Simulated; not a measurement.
## V_Zn (0) in a 54-atom cell of ZnSe (F-43m)

Aim: the structure, spin and electronic states of V_Zn in ZnSe (F-43m) with charge 0. The model is a cell of 54 host atoms with 1 Zn taken out.

Method: plane-wave PAW DFT, r2SCAN and PBEsol; relaxation and single points of a defect supercell.

## (1) Starting point

The cell holds 53 atoms: 26 Zn and 27 Se. Its edges and angles: a = 12.017 Å, b = 12.017 Å, c = 12.017 Å, α = 60.0°, β = 60.0°, γ = 60.0°. It derives from ZnSe (space group F-43m). Nearest the centre at fractional (0.333, 0.667, 0.667): Se30 at 2.45 Å, Se34 at 2.45 Å, Se35 at 2.45 Å, Se18 at 2.45 Å, Zn50 at 4.01 Å, Zn46 at 4.01 Å, Zn52 at 4.01 Å, Zn29 at 4.01 Å.

Known beforehand: the electronic dielectric constant, 7.48, and the static one, 10.54, computed on the host (DFPT, PBEsol, on the r2SCAN cell), and a cell off the functional's own equilibrium shifts the ionic part.

The cell's shortest repeat is 12.0 Å.

Spin is on, and the cell's moment is fixed at 2 μB.

## (2) Geometry, r2SCAN

Each atom starts 0.05 Å or so off its site in a random direction: a symmetric start keeps its symmetry, and would miss off-centre moves and Jahn–Teller distortions. Forces are taken at one point at (¼, ¼, ¼). The moment is locked at 2 μB to get this spin state; other moments, where tried, are runs of their own.

The input, q0_M2.relax/input.yaml:

```yaml
crystal:
  lattice:
    - [0.0, 8.4973275, 8.4973275]
    - [8.4973275, 0.0, 8.4973275]
    - [8.4973275, 8.4973275, 0.0]
  atoms:
    - { symbol: Zn, position: [0.0, 0.0, 0.0] }
    - { symbol: Se, position: [0.08333333, 0.08333333, 0.08333333] }
    - { symbol: Zn, position: [0.0, 0.0, 0.33333333] }
    - { symbol: Se, position: [0.08333333, 0.08333333, 0.41666667] }
    - { symbol: Zn, position: [0.0, 0.0, 0.66666667] }
    - { symbol: Se, position: [0.08333333, 0.08333333, 0.75] }
    - { symbol: Zn, position: [0.0, 0.33333333, 0.0] }
    - { symbol: Se, position: [0.08333333, 0.41666667, 0.08333333] }
    - { symbol: Zn, position: [0.0, 0.33333333, 0.33333333] }
    - { symbol: Se, position: [0.08333333, 0.41666667, 0.41666667] }
    - { symbol: Zn, position: [0.0, 0.33333333, 0.66666667] }
    - { symbol: Se, position: [0.08333333, 0.41666667, 0.75] }
    - { symbol: Zn, position: [0.0, 0.66666667, 0.0] }
    - { symbol: Se, position: [0.08333333, 0.75, 0.08333333] }
    - { symbol: Zn, position: [0.0, 0.66666667, 0.33333333] }
    - { symbol: Se, position: [0.08333333, 0.75, 0.41666667] }
    - { symbol: Zn, position: [0.0, 0.66666667, 0.66666667] }
    - { symbol: Se, position: [0.08333333, 0.75, 0.75] }
    - { symbol: Zn, position: [0.33333333, 0.0, 0.0] }
    - { symbol: Se, position: [0.41666667, 0.08333333, 0.08333333] }
    - { symbol: Zn, position: [0.33333333, 0.0, 0.33333333] }
    - { symbol: Se, position: [0.41666667, 0.08333333, 0.41666667] }
    - { symbol: Zn, position: [0.33333333, 0.0, 0.66666667] }
    - { symbol: Se, position: [0.41666667, 0.08333333, 0.75] }
    - { symbol: Zn, position: [0.33333333, 0.33333333, 0.0] }
    - { symbol: Se, position: [0.41666667, 0.41666667, 0.08333333] }
    - { symbol: Zn, position: [0.33333333, 0.33333333, 0.33333333] }
    - { symbol: Se, position: [0.41666667, 0.41666667, 0.41666667] }
    - { symbol: Zn, position: [0.33333333, 0.33333333, 0.66666667] }
    - { symbol: Se, position: [0.41666667, 0.41666667, 0.75] }
    - { symbol: Zn, position: [0.33333333, 0.66666667, 0.0] }
    - { symbol: Se, position: [0.41666667, 0.75, 0.08333333] }
    - { symbol: Zn, position: [0.33333333, 0.66666667, 0.33333333] }
    - { symbol: Se, position: [0.41666667, 0.75, 0.41666667] }
    - { symbol: Se, position: [0.41666667, 0.75, 0.75] }
    - { symbol: Zn, position: [0.66666667, 0.0, 0.0] }
    - { symbol: Se, position: [0.75, 0.08333333, 0.08333333] }
    - { symbol: Zn, position: [0.66666667, 0.0, 0.33333333] }
    - { symbol: Se, position: [0.75, 0.08333333, 0.41666667] }
    - { symbol: Zn, position: [0.66666667, 0.0, 0.66666667] }
    - { symbol: Se, position: [0.75, 0.08333333, 0.75] }
    - { symbol: Zn, position: [0.66666667, 0.33333333, 0.0] }
    - { symbol: Se, position: [0.75, 0.41666667, 0.08333333] }
    - { symbol: Zn, position: [0.66666667, 0.33333333, 0.33333333] }
    - { symbol: Se, position: [0.75, 0.41666667, 0.41666667] }
    - { symbol: Zn, position: [0.66666667, 0.33333333, 0.66666667] }
    - { symbol: Se, position: [0.75, 0.41666667, 0.75] }
    - { symbol: Zn, position: [0.66666667, 0.66666667, 0.0] }
    - { symbol: Se, position: [0.75, 0.75, 0.08333333] }
    - { symbol: Zn, position: [0.66666667, 0.66666667, 0.33333333] }
    - { symbol: Se, position: [0.75, 0.75, 0.41666667] }
    - { symbol: Zn, position: [0.66666667, 0.66666667, 0.66666667] }
    - { symbol: Se, position: [0.75, 0.75, 0.75] }
  host:
    repeats: [3, 3, 3]
    atoms:
      - { symbol: Zn, position: [0.0, 0.0, 0.0] }
      - { symbol: Se, position: [0.25, 0.25, 0.25] }
basis:
  ecutwfc: 500
  xc_grid: 2
hamiltonian:
  xc: r2scan
  pseudopotentials: { kind: paw, paw: { folder: soft_1 } }
kpoints:
  mp_grid: { grid: [1, 1, 1], shift: [0.25, 0.25, 0.25] }
magnetization:
  spin_polarized: true
  initial_magnetization: 2
  spin_locking: { lock_magnetization: hard }
scf:
  occupations: { method: fixed }
  max_iter: 100
output:
  forces: true
  charged_corrections:
    epsilon: 7.48
    static_epsilon: 10.54
    defect_position: [0.333333, 0.666667, 0.666667]
relax:
  f_tol: 0.02
  max_steps: 80
  random_displacement: { amplitude: 0.05, seed: 4560 }
checkpoint:
  write: "../q0_M2.relax.run"
  compress: false
  write_wavefunctions: true
  write_every: 100000
```

Command:

```
$ dft run input.yaml --threads 6 --pin off --max-ram 37683MiB --backend cuda --events-out ev --progress --plain --runs-dir out
```

Numbers of over 12 decimals in the logs are rounded to 6 here.

What it wrote:

```text
[... repeated set-up lines and file paths are left out, and long positions are rounded to six places ...]
Warning: This run holds its total moment fixed (magnetization.spin_locking.lock_magnetization: hard) and mixes its density by anderson or broyden (scf.mixing.algorithm, typed or taken by auto). [...]
Engine: dft, x86_64-unknown-linux-gnu
Pseudopotentials: kind: paw
Pseudopotential: Zn, paw, valence charge 12, recommended cutoff 500 eV (meta_gga), soft_1/Zn.paw
Pseudopotential: Se, paw, valence charge 16, recommended cutoff 500 eV (meta_gga), soft_1/Se.paw
Functional definition: r2SCAN
  parameter k0 = 0.174
  parameter k1 = 0.065
  parameter a1 = 4.9479
  exchange = r2scan_x(k0 = k0, k1 = k1, a1 = a1)
  correlation = r2scan_c
device memory: the entry about to start is reckoned to put 10.1 GiB on a device that reports 65.7 GiB free
GPU FFT provider: cuFFT
GPU libraries: cuBLAS 13.8.2, cuFFT 12.4.0, cuSOLVER 12.3.4
Crystal: 53 atoms, lattice volume = 1227.092 Å³
Basis set: ecut = 500 eV, 30923 PW (Γ), exchange–correlation on 180×180×180 points (8 copies of the dense FFT grid, shifted against one another)
Bands: 448, of which v1, the nominal top of the filled ones, is band 372 counted from 1 (371 counted from 0)
Symmetry: 1 space group operations
k-points: 1
Non-local potential: Zn, projectors of the file, l = 0: 2, l = 1: 2, l = 2: 3, l = 3: 1
Non-local potential: Se, projectors of the file, l = 0: 2, l = 1: 2, l = 2: 3, l = 3: 1
PAW form: soft (Blöchl's): semilocal exchange-correlation on the pseudo side does not see the compensation charge
PAW frozen core: Zn, regenerated for the run's functional (the file was generated under x = pbe(κ = 0.804, μ = 0.219515), c = pbe(β = 0.066725))
PAW frozen core: Se, regenerated for the run's functional (the file was generated under x = pbe(κ = 0.804, μ = 0.219515), c = pbe(β = 0.066725))
PAW one-centre angular grid: Zn, 590 points (default); XC on 160 Gauss nodes
PAW one-centre angular grid: Se, 590 points (default); XC on 160 Gauss nodes
Initial density: superposition of atomic densities (chi_scale 0.1, normalization cell, long waves kept (reshape's long-wave potential 0.19 eV rms))
Starting moments: Σ|m| = 2 μB on 53 of 53 sites
Initial wavefunctions: pseudopotential atomic-orbital guess
GPU buffer pool allocated for 729000 grid points (all kernels)
GPU transforms: local potential and band sums: pruned to the plane-wave sphere, on 90×90×90
Functional: x = r2scan, c = r2scan; τ floored in thin density (d = 2e-4 eV/Å³)
SCF iter   1: F=—  HF=-234424.641114 eV  |F-HF|=—  |Δ(HF+E_count)|=         —  Δρ=3.78e-2 (↑3.47e-2 ↓3.78e-2)  dr2=3.69e1  dr2_τ=4.67e-2  dr2_m=2.73e-1  M=2.000 μB ∫|m|=2.045 μB  β_m=1.20  ethr=3.10e-3  ⟨swp⟩=4.0  Hψ=2992  notcnv=0  defer=142
preconditioner: auto → Resta (q_TF=auto, 2.510 Å⁻¹)  ε∞=4.3  [insulator: Δε(μ)=0.343 eV  Ē_g=12.738 eV  n_scr=330 (ndim 8)  ℏωp=23.1 eV  f_vac=0.062  ε∞_Penn≈4.3]
spin=Collinear: Resta preconditioning applied to the charge; magnetization (m = ρ↑ − ρ↓) channel mixes plain (no charge-response kernel on spin).
SCF iter   2: F=—  HF=-234418.008117 eV  |F-HF|=—  |Δ(HF+E_count)|=    6.63e0  Δρ=1.90e-2 (↑1.90e-2 ↓1.86e-2)  dr2=1.13e1  dr2_τ=1.52e-2  dr2_m=6.96e-3  M=2.000 μB ∫|m|=2.293 μB  β_m=1.20  ethr=3.10e-3  ⟨swp⟩=2.0  Hψ=1427  notcnv=0  defer=142  κ⁻¹=1.0e0(r=1)
SCF iter   3: F=—  HF=-234416.009914 eV  |F-HF|=—  |Δ(HF+E_count)|=    2.00e0  Δρ=6.48e-3 (↑6.48e-3 ↓6.14e-3)  dr2=1.32e0  dr2_τ=3.50e-3  dr2_m=1.41e-2  M=2.000 μB ∫|m|=2.338 μB  β_m=1.20  ethr=1.52e-3  ⟨swp⟩=2.5  Hψ=1187  notcnv=0  defer=148  κ⁻¹=3.2e-2(r=2)
SCF iter   4: F=—  HF=-234415.851214 eV  |F-HF|=—  |Δ(HF+E_count)|=   1.59e-1  Δρ=3.83e-3 (↑3.36e-3 ↓3.83e-3)  dr2=5.97e-1  dr2_τ=9.75e-4  dr2_m=6.43e-3  M=2.000 μB ∫|m|=2.282 μB  β_m=1.20  ethr=1.78e-4  ⟨swp⟩=2.5  Hψ=1432  notcnv=0  defer=147  κ⁻¹=9.7e-3(r=3)
SCF iter   5: F=—  HF=-234415.940323 eV  |F-HF|=—  |Δ(HF+E_count)|=   8.91e-2  Δρ=2.31e-3 (↑2.31e-3 ↓2.07e-3)  dr2=2.55e-1  dr2_τ=3.70e-4  dr2_m=1.15e-3  M=2.000 μB ∫|m|=2.279 μB  β_m=1.20  ethr=8.02e-5  ⟨swp⟩=2.0  Hψ=1189  notcnv=0  defer=148  κ⁻¹=5.5e-3(r=4)
SCF iter   6: F=—  HF=-234416.053009 eV  |F-HF|=—  |Δ(HF+E_count)|=   1.13e-1  Δρ=1.87e-3 (↑9.44e-4 ↓1.87e-3)  dr2=1.65e-1  dr2_τ=6.11e-4  dr2_m=9.46e-3  M=2.000 μB ∫|m|=2.296 μB  β_m=1.20  ethr=3.43e-5  ⟨swp⟩=3.0  Hψ=1193  notcnv=0  defer=148  κ⁻¹=4.1e-4(r=5)
SCF iter   7: F=—  HF=-234416.055706 eV  |F-HF|=—  |Δ(HF+E_count)|=   2.70e-3  Δρ=1.03e-3 (↑8.90e-4 ↓1.03e-3)  dr2=4.35e-2  dr2_τ=1.31e-4  dr2_m=1.42e-3  M=2.000 μB ∫|m|=2.268 μB  β_m=1.20  ethr=2.21e-5  ⟨swp⟩=2.0  Hψ=1189  notcnv=0  defer=148  κ⁻¹=2.7e-4(r=6)
SCF iter   8: F=—  HF=-234416.047312 eV  |F-HF|=—  |Δ(HF+E_count)|=   8.39e-3  Δρ=5.65e-4 (↑5.29e-4 ↓5.65e-4)  dr2=1.02e-2  dr2_τ=2.50e-5  dr2_m=7.30e-5  M=2.000 μB ∫|m|=2.261 μB  β_m=1.20  ethr=5.85e-6  ⟨swp⟩=2.0  Hψ=1264  notcnv=0  defer=148  κ⁻¹=6.8e-5(r=7)
SCF iter   9: F=—  HF=-234416.034725 eV  |F-HF|=—  |Δ(HF+E_count)|=   1.26e-2  Δρ=2.31e-4 (↑2.14e-4 ↓2.31e-4)  dr2=1.97e-3  dr2_τ=6.30e-6  dr2_m=2.01e-5  M=2.000 μB ∫|m|=2.263 μB  β_m=1.20  ethr=1.38e-6  ⟨swp⟩=2.0  Hψ=1302  notcnv=0  defer=148  κ⁻¹=2.2e-5(r=8)
SCF iter  10: F=—  HF=-234416.037088 eV  |F-HF|=—  |Δ(HF+E_count)|=   2.36e-3  Δρ=1.37e-4 (↑1.33e-4 ↓1.37e-4)  dr2=7.03e-4  dr2_τ=2.78e-6  dr2_m=1.30e-5  M=2.000 μB ∫|m|=2.265 μB  β_m=1.20  ethr=2.65e-7  ⟨swp⟩=2.0  Hψ=1259  notcnv=0  defer=139  κ⁻¹=2.9e-5(r=8)
SCF iter  11: F=—  HF=-234416.037827 eV  |F-HF|=—  |Δ(HF+E_count)|=   7.39e-4  Δρ=1.17e-4 (↑1.03e-4 ↓1.17e-4)  dr2=5.10e-4  dr2_τ=1.68e-6  dr2_m=1.74e-5  M=2.000 μB ∫|m|=2.266 μB  β_m=1.20  ethr=9.44e-8  ⟨swp⟩=2.0  Hψ=1186  notcnv=0  defer=148  κ⁻¹=1.2e-4(r=8)
SCF iter  12: F=—  HF=-234416.037726 eV  |F-HF|=—  |Δ(HF+E_count)|=   1.01e-4  Δρ=9.27e-5 (↑9.20e-5 ↓9.27e-5)  dr2=2.72e-4  dr2_τ=7.71e-7  dr2_m=2.68e-6  M=2.000 μB ∫|m|=2.266 μB  β_m=1.20  ethr=6.85e-8  ⟨swp⟩=2.0  Hψ=1244  notcnv=0  defer=147  κ⁻¹=2.1e-5(r=8)
SCF iter  13: F=—  HF=-234416.038013 eV  |F-HF|=—  |Δ(HF+E_count)|=   2.88e-4  Δρ=4.68e-5 (↑4.57e-5 ↓4.68e-5)  dr2=8.27e-5  dr2_τ=2.47e-7  dr2_m=2.06e-6  M=2.000 μB ∫|m|=2.266 μB  β_m=1.20  ethr=3.65e-8  ⟨swp⟩=2.0  Hψ=1257  notcnv=0  defer=148  κ⁻¹=9.9e-6(r=8)
SCF iter  14: F=—  HF=-234416.038095 eV  |F-HF|=—  |Δ(HF+E_count)|=   8.20e-5  Δρ=2.54e-5 (↑2.08e-5 ↓2.54e-5)  dr2=2.85e-5  dr2_τ=5.87e-8  dr2_m=4.44e-7  M=2.000 μB ∫|m|=2.266 μB  β_m=1.20  ethr=1.11e-8  ⟨swp⟩=2.0  Hψ=1335  notcnv=0  defer=148  κ⁻¹=4.2e-5(r=8)
[...]
SCF iter   6: F=—  HF=-234416.652828 eV  |F-HF|=—  |Δ(HF+E_count)|=   3.39e-5  Δρ=4.20e-5 (↑4.20e-5 ↓3.65e-5)  dr2=3.98e-5  dr2_τ=2.12e-7  dr2_m=2.29e-6  M=2.000 μB ∫|m|=2.266 μB  β_m=1.20  ethr=4.42e-8  ⟨swp⟩=2.0  Hψ=1266  notcnv=0  defer=139  κ⁻¹=2.6e-4(r=5)
SCF iter   7: F=—  HF=-234416.654631 eV  |F-HF|=—  |Δ(HF+E_count)|=   1.80e-3  Δρ=2.87e-5 (↑2.05e-5 ↓2.87e-5)  dr2=2.98e-5  dr2_τ=7.77e-8  dr2_m=8.18e-7  M=2.000 μB ∫|m|=2.266 μB  β_m=1.20  ethr=5.35e-9  ⟨swp⟩=2.0  Hψ=1267  notcnv=0  defer=139  κ⁻¹=1.9e-4(r=6)
SCF iter   8: F=—  HF=-234416.654638 eV  |F-HF|=—  |Δ(HF+E_count)|=   6.88e-6  Δρ=7.87e-6 (↑7.08e-6 ↓7.87e-6)  dr2=3.24e-6  dr2_τ=1.13e-8  dr2_m=7.78e-8  M=2.000 μB ∫|m|=2.265 μB  β_m=1.20  ethr=4.01e-9  ⟨swp⟩=2.0  Hψ=1267  notcnv=0  defer=139  κ⁻¹=5.2e-5(r=7)
SCF iter   9: F=—  HF=-234416.654638 eV  |F-HF|=—  |Δ(HF+E_count)|=   4.45e-7  Δρ=4.84e-6 (↑3.87e-6 ↓4.84e-6)  dr2=1.83e-6  dr2_τ=3.78e-9  dr2_m=3.97e-8  M=2.000 μB ∫|m|=2.266 μB  β_m=1.20  ethr=4.36e-10  ⟨swp⟩=2.0  Hψ=1203  notcnv=0  defer=139  κ⁻¹=3.2e-5(r=8)
SCF iter  10: F=—  HF=-234416.654638 eV  |F-HF|=—  |Δ(HF+E_count)|=   2.11e-7  Δρ=3.12e-6 (↑1.99e-6 ↓3.12e-6)  dr2=3.18e-7  dr2_τ=1.87e-9  dr2_m=2.29e-8  M=2.000 μB ∫|m|=2.266 μB  β_m=1.20  ethr=2.46e-10  ⟨swp⟩=2.0  Hψ=1264  notcnv=0  defer=139  κ⁻¹=1.9e-5(r=8)
SCF iter  11: F=—  HF=-234416.654638 eV  |F-HF|=—  |Δ(HF+E_count)|=   2.58e-8  Δρ=2.45e-6 (↑1.97e-6 ↓2.45e-6)  dr2=2.25e-7  dr2_τ=5.65e-10  dr2_m=5.59e-9  M=2.000 μB ∫|m|=2.266 μB  β_m=1.20  ethr=4.28e-11  ⟨swp⟩=2.0  Hψ=1246  notcnv=0  defer=139  κ⁻¹=4.4e-6(r=8)
SCF iter  12: F=—  HF=-234416.654638 eV  |F-HF|=—  |Δ(HF+E_count)|=   8.03e-8  Δρ=1.42e-6 (↑1.32e-6 ↓1.42e-6)  dr2=5.90e-8  dr2_τ=2.10e-10  dr2_m=1.84e-9  M=2.000 μB ∫|m|=2.266 μB  β_m=1.20  ethr=1.34e-11  ⟨swp⟩=2.0  Hψ=2552  notcnv=0  κ⁻¹=1.9e-5(r=8)
SCF iter  13: F=—  HF=-234416.654639 eV  |F-HF|=—  |Δ(HF+E_count)|=   6.38e-8  Δρ=8.22e-7 (↑5.55e-7 ↓8.22e-7)  dr2=2.33e-8  dr2_τ=8.06e-11  dr2_m=1.10e-9  M=2.000 μB ∫|m|=2.266 μB  β_m=1.20  ethr=7.93e-12  ⟨swp⟩=3.0  Hψ=2162  notcnv=0  κ⁻¹=1.1e-5(r=8)
SCF iter  14: F=-234416.654639 eV  HF=-234416.654639 eV  |F-HF|=1.16e-10  |Δ(HF+E_count)|=   2.04e-9  Δρ=3.24e-7 (↑3.24e-7 ↓3.13e-7)  dr2=4.63e-9  dr2_τ=1.18e-11  dr2_m=1.22e-10  M=2.000 μB ∫|m|=2.266 μB  ethr=3.13e-12  ⟨swp⟩=3.0  Hψ=2116  notcnv=0
SCF 6 converged in 14 iterations: F = -234416.654639 eV  dr2 = 4.63e-9
relax step   6: F+E_penalty+E_count = -234416.65463854 eV  Δ(F+E_penalty+E_count) = -2.835e-3 eV  max|allowed force component| = 7.307e-3 eV/Å  Δτ_max = 0.0275 Å  (14 SCF iters, accepted)
NSCF: frozen V_eff on 1 k-points
the band table was solved once a step of the walk had ended and its energy, with any forces and stress, was formed, with the checks that follow a solve (4090 applications of the Hamiltonian). They found nothing against the state; [...]
iter 1 solved again at ethr=1.00e-12 eV; its pass at ethr=3.10e-3 eV (dr2=4.83e-9 eV) is discarded
SCF iter   1: F=—  HF=-234416.654639 eV  |F-HF|=—  |Δ(HF+E_count)|=         —  Δρ=3.23e-7 (↑3.23e-7 ↓3.14e-7)  dr2=4.62e-9  dr2_τ=1.18e-11  dr2_m=1.22e-10  M=2.000 μB ∫|m|=2.266 μB  β_m=1.20  ethr=1.00e-12  ⟨swp⟩=2.0  Hψ=3178  notcnv=0
SCF iter   2: F=-234416.654639 eV  HF=-234416.654639 eV  |F-HF|=1.16e-10  |Δ(HF+E_count)|=  6.98e-10  Δρ=2.31e-7 (↑2.16e-7 ↓2.31e-7)  dr2=2.98e-9  dr2_τ=5.13e-12  dr2_m=8.90e-12  M=2.000 μB ∫|m|=2.266 μB  ethr=1.00e-12  ⟨swp⟩=2.0  Hψ=1648  notcnv=0
SCF 7 converged in 2 iterations: F = -234416.654639 eV  dr2 = 2.98e-9
NSCF: frozen V_eff on 1 k-points
the band table was solved once a step of the walk had ended and its energy, with any forces and stress, was formed, with the checks that follow a solve (3136 applications of the Hamiltonian). They found nothing against the state; [...]
SCF converged after 2 iterations
Stability not checked: this state was not tested for a lower state beside it, because the mixer in use, unlike msr1, does not test its closes by its own steps (another_mixer; see scf.mixing.algorithm and scf.lower_state_search)
Magnetization: 2.0000 μB (373.0000 up, 371.0000 down)
Absolute magnetization: 2.2401 μB (∫|ρ↑−ρ↓|, with the PAW one-centre terms)
Spin contamination: 0.0047 ħ² per cell (⟨S²⟩ above its minimum at these occupations)
Per-site moments (μB) at R_I (Å): [(0.00156679, 1.011905), (0.011035, 1.012174), (0.00142856, 1.009847), [... 50 left out ...]
Free energy (F): -234416.654639 eV
Harris-Foulkes:  -234416.654639 eV  (|F-HF|=1.16e-10)
Internal energy: -234416.654639 eV  (E = F + TS)
E sigma→0 (E₀):  -234416.654639 eV
Fermi energy:    5.993253 (↑ 5.993253, ↓ 5.818338) eV
--- Per-component energies (eV) ---
  E_band       = -11107.406348
  E_kinetic    = 6795.493364
  E_local      = -129815.301240  (includes V_loc(G=0)·N_el)
  E_nonlocal   = 11932.090999
  E_hartree    = 60243.419977
  E_xc         = -3993.284268
  E_vxc        = -3948.435832  (∫ρ·V_xc dr)
  E_paw        = -107656.292418  (= ΣΔE_a)
  E_vpaw       = -16755.322756  (= ΣTr[D̂ρ^β])
  E_aug_tail   = 0.001849  (compensation charges beyond the density's cutoff)
  E_vtau       = 197.227068  (kinetic-family band-sum trace: ∫τ·v_τ [+ j·A + Jᵃ·Aᵃ] dr)
  E_ewald      = -71870.386344
  E_core_change = -52.396559  (= ΣΔE_core)
  E_smearing   = -0.000000  (= −TS)
  E_closure    = 0.000000  (closes the sum)
  Σ components = -234416.654639   (vs F -234416.654639, Δ=0.00e0)
--- Forces (eV/Å), atoms counted from 1 ---
  atom   1  Zn     0.00024223     0.00088876     0.00104488
  atom   2  Se    -0.00026762    -0.00122821    -0.00136958
  [... 14 atoms left out ...]
  atom  17  Zn    -0.00111922     0.00031934     0.00081167
  atom  18  Se    -0.00404727    -0.00102592     0.00140148
  [... 10 atoms left out ...]
  atom  29  Zn     0.00246801    -0.00127657    -0.00038826
  atom  30  Se     0.00007583    -0.00579286    -0.00091362
  [... 2 atoms left out ...]
  atom  33  Zn     0.00167058     0.00232433    -0.00396197
  atom  34  Se    -0.00109172    -0.00144469    -0.00395924
  atom  35  Se     0.00219655    -0.00045098    -0.00064339
  [... 10 atoms left out ...]
  atom  46  Zn    -0.00018758     0.00209968     0.00286566
  [... 3 atoms left out ...]
  atom  50  Zn     0.00008033     0.00544117    -0.00051156
  [... 1 atom left out ...]
  atom  52  Zn     0.00229321    -0.00253110    -0.00222635
  [... 1 atom left out ...]
  max |Σ_I F_I| component: 5.33e-4 eV/Å
--- Band table (eV) ---
  k-point 0 ↑: bands = ["-41.7384", "-41.7381", "-41.7379", "-41.7314", [... 440 left out ...] "14.1387", "14.1390", "14.2425", "14.3224"]
  k-point 0 ↓: bands = ["-41.7160", "-41.7156", "-41.7154", "-41.7121", [... 440 left out ...] "14.1589", "14.1592", "14.2622", "14.3410"]
--- Relaxed structure (6 steps of the walk, 6 accepted, 0 SCFs on fresh bases) ---
  F+E_penalty+E_count = -234416.65463854 eV   max|allowed force component| = 7.307e-3 eV/Å
  atoms:
    - { symbol: Zn, position: [0.001449, -0.000666, -0.000106] }
    - { symbol: Se, position: [0.083884, 0.083179, 0.083692] }
    [... 14 atoms left out ...]
    - { symbol: Zn, position: [0.000115, 0.668657, 0.669203] }
    - { symbol: Se, position: [0.083676, 0.749559, 0.750068] }
    [... 10 atoms left out ...]
    - { symbol: Zn, position: [0.335923, 0.332933, 0.669151] }
    - { symbol: Se, position: [0.416727, 0.416520, 0.750097] }
    [... 2 atoms left out ...]
    - { symbol: Zn, position: [0.335895, 0.668697, 0.333431] }
    - { symbol: Se, position: [0.416660, 0.749430, 0.417259] }
    - { symbol: Se, position: [0.408819, 0.741547, 0.742114] }
    [... 10 atoms left out ...]
    - { symbol: Zn, position: [0.663654, 0.335788, 0.668932] }
    [... 3 atoms left out ...]
    - { symbol: Zn, position: [0.663593, 0.668438, 0.336249] }
    [... 1 atom left out ...]
    - { symbol: Zn, position: [0.653394, 0.671548, 0.672127] }
    [... 1 atom left out ...]
```

Elapsed: 23 s, on 1 × NVIDIA H100 80GB HBM3 with 6 threads of AMD EPYC 7R13 (Zen 3), shared host; peak memory 3.3 GiB.

Step by step:

```csv
step,energy less that of the first step (eV),largest force component (eV/Å)
1,0.0000,0.7976
2,-0.5094,0.3597
3,-0.5796,0.1846
4,-0.6130,0.0494
5,-0.6137,0.0530
6,-0.6166,0.0073
```

The atoms that moved most (Å, from the sites as typed, ahead of the random displacement, the mean shift of all atoms taken out):

```csv
atom,dx,dy,dz,length
Se35,-0.139,-0.138,-0.139,0.241
Zn23,-0.072,0.088,-0.071,0.134
Zn31,-0.071,-0.071,0.088,0.134
Zn52,0.087,-0.071,-0.072,0.133
Zn33,0.018,0.018,0.039,0.046
Zn29,0.017,0.038,0.018,0.046
Zn17,0.038,0.018,0.018,0.045
Zn21,-0.007,0.040,-0.012,0.042
```

The largest force component ends at 0.0073 eV/Å, within the tolerance of 0.02 eV/Å. The energy fell by 0.62 eV, counted from the randomly displaced start.

Neighbours of the ideal centre at the end:

```csv
atom,distance (Å)
Se35,2.216
Se34,2.447
Se18,2.450
Se30,2.454
Zn23,3.906
Zn52,3.909
Zn31,3.910
Zn21,3.966
Zn5,3.968
Zn50,3.970
Zn13,3.971
Zn46,3.973
Zn25,3.973
Zn33,3.977
Zn17,3.977
Zn29,3.980
```

(Continued in part 2 of 2.)

[Logs are printed without paths, hosts, clocks, repeated set-up lines and the standing remarks that a program may print on its own settings, such as how far it seeks lower states.]

[Hosts, paths, dates, database ids (printed as entryN), source tags and the programs' standing remarks are cut or masked in the printed files.]

[A defect's name tells the site on which it was built; relaxed atoms can leave that site.]

[For some hosts the program warned that the k-mesh of the response run may be too coarse for force constants and the static dielectric constant; such warnings are not shown here.]
